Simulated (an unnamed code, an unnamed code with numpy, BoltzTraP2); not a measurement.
# Carriers in KCrO2, part 5 of 5

Wanted: the gap, valleys, effective masses and constant-relaxation-time transport of KCrO2.

unnamed code; DFT PBEsol+U, scalar-relativistic, plane waves, PAW.

So far, hole density-of-states mass at 300 K (m_e): step 9 (Boltzmann transport at constant relaxation time) 5.87.

### 10. BoltzTraP2

BoltzTraP2 reads the same dense bands, as an independent check.

This step: DFT PBEsol+U, scalar-relativistic, plane waves, PAW; rigid bands, constant relaxation time (BoltzTraP2 26.3.1).

On the command line:

```console
> btp2 -vv -n 2 interpolate -m 5 -e -0.2 -E 0.2 boltztrap.boltztrap
> btp2 -vv -n 2 integrate interpolation.bt2 300:1000:300
```

Numbers of over 12 decimals in the logs are rounded to 6 here.

The program printed:

```text
[... loader messages cut ...]
INFO    │ successfully loaded a VASP calculation
INFO    │ Fermi energy: 0.417593
INFO    │ Number of independent second-order linear response tensors: 2
INFO    │ Nvalence (before BANDANA) = 35.0
INFO    │ BANDANA output
INFO    │ 11 0.179265 0.225079 True
INFO    │ 12 0.207831 0.237831 True
INFO    │ 13 0.232201 0.296790 True
INFO    │ 14 0.253578 0.296839 True
INFO    │ 15 0.274184 0.325007 True
INFO    │ 16 0.292085 0.334829 True
INFO    │ 17 0.315740 0.352426 True
INFO    │ 18 0.336707 0.366421 True
INFO    │ 19 0.468765 0.507349 True
INFO    │ 20 0.483116 0.507349 True
INFO    │ 21 0.509806 0.619607 True
INFO    │ 22 0.593779 0.674727 True
INFO    │ 38 0.186291 0.233293 True
INFO    │ 39 0.216539 0.247899 True
INFO    │ 40 0.230755 0.267087 True
INFO    │ 41 0.262398 0.323826 True
INFO    │ 42 0.275153 0.324370 True
INFO    │ 43 0.285698 0.325557 True
INFO    │ 44 0.482881 0.529536 True
INFO    │ 45 0.520743 0.547590 True
INFO    │ 46 0.520743 0.550216 True
INFO    │ 47 0.534592 0.561865 True
INFO    │ 48 0.556380 0.575941 True
INFO    │ 49 0.567252 0.622901 True
INFO    │ 50 0.601902 0.679350 True
INFO    │ Nvalence (after BANDANA chops off low and high lying bands) = 14.0
INFO    │ there are 580 irreducible k points in the input
INFO    │ 2900 irreducible k points have been requested
INFO    │ 12 unique rotations
INFO    │ 34800 total k points in the sphere
INFO    │ 3046 irreducible k points have been generated
INFO    │ the interpolation took 0.876 s
INFO    │ about to save the results to <dir>
INFO    │ saving the results took 0.327 s
INFO    │ successfully loaded a BT2 calculation
INFO    │ Fermi energy: 0.417593
INFO    │ sucessfully loaded interpolation.bt2
INFO    │ rebuilding the bands took 2.47 s
INFO    │ computing the DOS took 1.84 s
INFO    │ smoothing the DO
```

The job ended after 8.9 s (2 threads of Intel Xeon Platinum 8559C (Emerald Rapids), shared host; peak memory 1.5 GiB; 13 s of CPU time).

Resolved: 1.6 or more steps of the interpolation mesh to the thermal or Fermi wavevector, and some 400 points in the thermal shell; interpolated between the rows of .condtens and .halltens to the stated doping; y agrees with x. Transport, by row:

```
T (K)  doping (cm^-3, + holes)  mu - E_VBM (eV)  S x (uV/K)  S z (uV/K)  sigma/tau x (1/(Ω m s))  sigma/tau z (1/(Ω m s))  kappa_e/tau x (W/(m K s))  kappa_e/tau z (W/(m K s))  R_H xyz, B along z (cm³/C)  resolved by the mesh
  300                 -1.00e21            2.892       -81.1       -71.9                  2.11e19                  1.17e19                    1.37e14                    7.02e13                    -0.00522                   yes
  300                 -3.00e20            2.822      -145.8      -137.7                  7.34e18                  4.32e18                    4.42e13                    2.46e13                     -0.0185                   yes
  300                 -1.00e20            2.779      -224.5        -217                  2.56e18                  1.55e18                    1.47e13                    8.32e12                     -0.0565                   yes
  300                 -3.00e19            2.742      -321.5      -314.9                  7.80e17                  4.76e17                    4.41e12                    2.49e12                       -0.19                   yes
  300                 -1.00e19            2.712      -414.1      -407.8                  2.61e17                  1.60e17                    1.47e12                    8.27e11                      -0.571                   yes
  300                 -1.00e18            2.652      -611.5      -605.4                  2.62e16                  1.60e16                    1.46e11                    8.25e10                       -5.71                   yes
  300                  1.00e18            0.152       687.3       675.5                  1.20e16                  5.95e15                    5.35e10                    1.99e10                        1.66                   yes
  300                  1.00e19           0.0922         489       477.1                  1.20e17                  5.94e16                    5.39e11                    2.00e11                       0.166                   yes
  300                  3.00e19           0.0632       394.5       382.5                  3.60e17                  1.78e17                    1.62e12                    6.00e11                      0.0552                   yes
  300                  1.00e20           0.0299       291.4       278.7                  1.19e18                  5.86e17                    5.50e12                    2.00e12                      0.0164                   yes
  300                  3.00e20          -0.0048       198.9       183.9                  3.50e18                  1.70e18                    1.72e13                    6.01e12                     0.00535                   yes
  300                  1.00e21          -0.0593       106.6        78.4                  1.09e19                  4.88e18                    6.31e13                    1.89e13                      0.0017                   yes
  600                 -1.00e21             2.86        -145        -125                  1.73e19                  8.95e18                    1.75e14                    7.65e13                    -0.00534                   yes
  600                 -3.00e20            2.775      -231.5      -214.3                  5.90e18                  3.23e18                    5.83e13                    2.66e13                     -0.0186                   yes
  600                 -1.00e20             2.71      -320.1      -303.7                  2.05e18                  1.14e18                    2.00e13                    9.24e12                     -0.0566                   yes
  600                 -3.00e19            2.645      -421.5      -405.5                  6.23e17                  3.49e17                    6.06e12                    2.81e12                      -0.189                   yes
  600                 -1.00e19            2.588      -515.5      -499.6                  2.09e17                  1.17e17                    2.02e12                    9.41e11                      -0.569                   yes
  600                 -1.00e18            2.468      -713.5      -697.7                  2.09e16                  1.17e16                    2.02e11                    9.41e10                       -5.69                   yes
  600                  1.00e18           0.3495       763.6       718.5                  1.06e16                  4.22e15                    1.04e11                    1.95e10                        2.02                   yes
  600                  1.00e19           0.2303       565.4         520                  1.06e17                  4.22e16                    1.04e12                    1.95e11                       0.202                   yes
  600                  3.00e19           0.1729       470.9       425.2                  3.18e17                  1.26e17                    3.14e12                    5.86e11                      0.0676                   yes
  600                  1.00e20           0.1089       367.8         321                  1.06e18                  4.14e17                    1.05e13                    1.95e12                      0.0204                   yes
  600                  3.00e20           0.0471       274.9       225.1                  3.13e18                  1.19e18                    3.20e13                    5.85e12                     0.00697                   yes
  600                  1.00e21          -0.0328       178.3       117.7                  9.99e18                  3.37e18                    1.11e14                    1.95e13                     0.00232                   yes
  900                 -1.00e21            2.809      -191.7      -168.8                  1.36e19                  6.56e18                    1.76e14                    7.31e13                    -0.00557                   yes
  900                 -3.00e20            2.701      -286.6      -264.9                  4.50e18                  2.27e18                    5.67e13                    2.38e13                     -0.0194                   yes
  900                 -1.00e20            2.611      -378.4        -357                  1.54e18                  7.89e17                    1.93e13                    8.13e12                     -0.0587                   yes
  900                 -3.00e19            2.516      -481.1      -459.9                  4.69e17                  2.40e17                    5.85e12                    2.46e12                      -0.197                   yes
  900                 -1.00e19            2.431      -575.4      -554.3                  1.57e17                  8.05e16                    1.95e12                    8.23e11                       -0.59                   yes
  900                 -1.00e18            2.252      -773.6      -752.5                  1.57e16                  8.07e15                    1.95e11                    8.19e10                       -5.91                   yes
  900                  1.00e18            0.567       814.7       749.8                  9.67e15                  2.96e15                    1.43e11                    2.00e10                        2.55                   yes
  900                  1.00e19           0.3882       616.5       551.4                  9.66e16                  2.95e16                    1.44e12                    2.00e11                       0.256                   yes
  900                  3.00e19           0.3026         522       456.7                  2.90e17                  8.82e16                    4.32e12                    6.01e11                      0.0854                   yes
  900                  1.00e20           0.2078       418.7       352.8                  9.63e17                  2.90e17                    1.44e13                    2.01e12                      0.0258                   yes
  900                  3.00e20           0.1185       325.3       257.7                  2.86e18                  8.37e17                    4.34e13                    6.04e12                     0.00878                   yes
  900                  1.00e21           0.0108       226.4       153.3                  9.28e18                  2.42e18                    1.46e14                    2.03e13                     0.00283                   yes
```

Where its mesh resolves the carriers it lies within 1 µV/K of the own sums, in the mean over directions.

### 11. Results

```
gap                                                      : 2.771 eV, indirect
valence-band maximum                                     : k = (0.38, 0.38, 0.53)
conduction-band minimum                                  : k = (0.2, 0.2, 0.47)
electron masses (mₑ)                                     : 0.701, 1.28, 1.51
electron valleys                                         : 6
hole masses (mₑ)                                         : 1.1, 4.03, 4.81
hole valleys                                             : 6
Seebeck coefficient at 300 K, n-type 1e19 cm⁻³ (x, y, z) : -414, -414, -409 µV/K
Seebeck coefficient at 300 K, p-type 1e19 cm⁻³ (x, y, z) : 489, 489, 479 µV/K
```

In words: KCrO2 has an indirect gap of 2.77 eV at this level, from k = (0.38, 0.38, 0.53) to k = (0.2, 0.2, 0.47), with conductivity masses of 1.1 mₑ (from the curvature) for electrons and 2.2 mₑ for holes. The conduction valley is anisotropic: its heaviest mass is 2.2 times its lightest. At 1e20 cm⁻³ and 300 K the power factor over τ is larger for electrons, by a factor of 1.3; equal relaxation times are assumed, which favours heavy bands. BoltzTraP2 and the finer own interpolation differ by 0 µV/K in the median over 36 shared points, 1 at most. Between 1e17 and 1e18 cm⁻³ the Seebeck coefficient of holes falls by 198 µV/K, the (k/e) ln 10 = 198 µV/K a decade of a non-degenerate gas. At 300 K and 1e18 cm⁻³ the holes give a Lorenz number of 1.41e-8 V²/K², against 1.86e-8 for one parabolic band: bands that are flat along one direction or narrow against kT pull it down (1.49e-8 in two dimensions). Semilocal functionals usually give gaps that are too small, and light masses that are too light along with them. The magnetic state is the one reached from the typed moments and may not be the lowest. The cell carries a net moment that comes from the starting order; the ground state may order otherwise, with other bands. Heavy hole masses rest on level differences of a few meV, which the changing plane-wave count disturbs at this cutoff; they can be off by a quarter. With a net moment the two band edges can belong to opposite spins, so this gap need not be an optical one.

[Launcher and loader lines and one remark on files are left out of these logs.]

[Logs are printed without paths, hosts, clocks, repeated set-up lines and the standing remarks that a program may print on its own settings, such as how far it seeks lower states.]

[Hosts, paths, dates, database ids (printed as entryN), source tags and the programs' standing remarks are cut or masked in the printed files.]
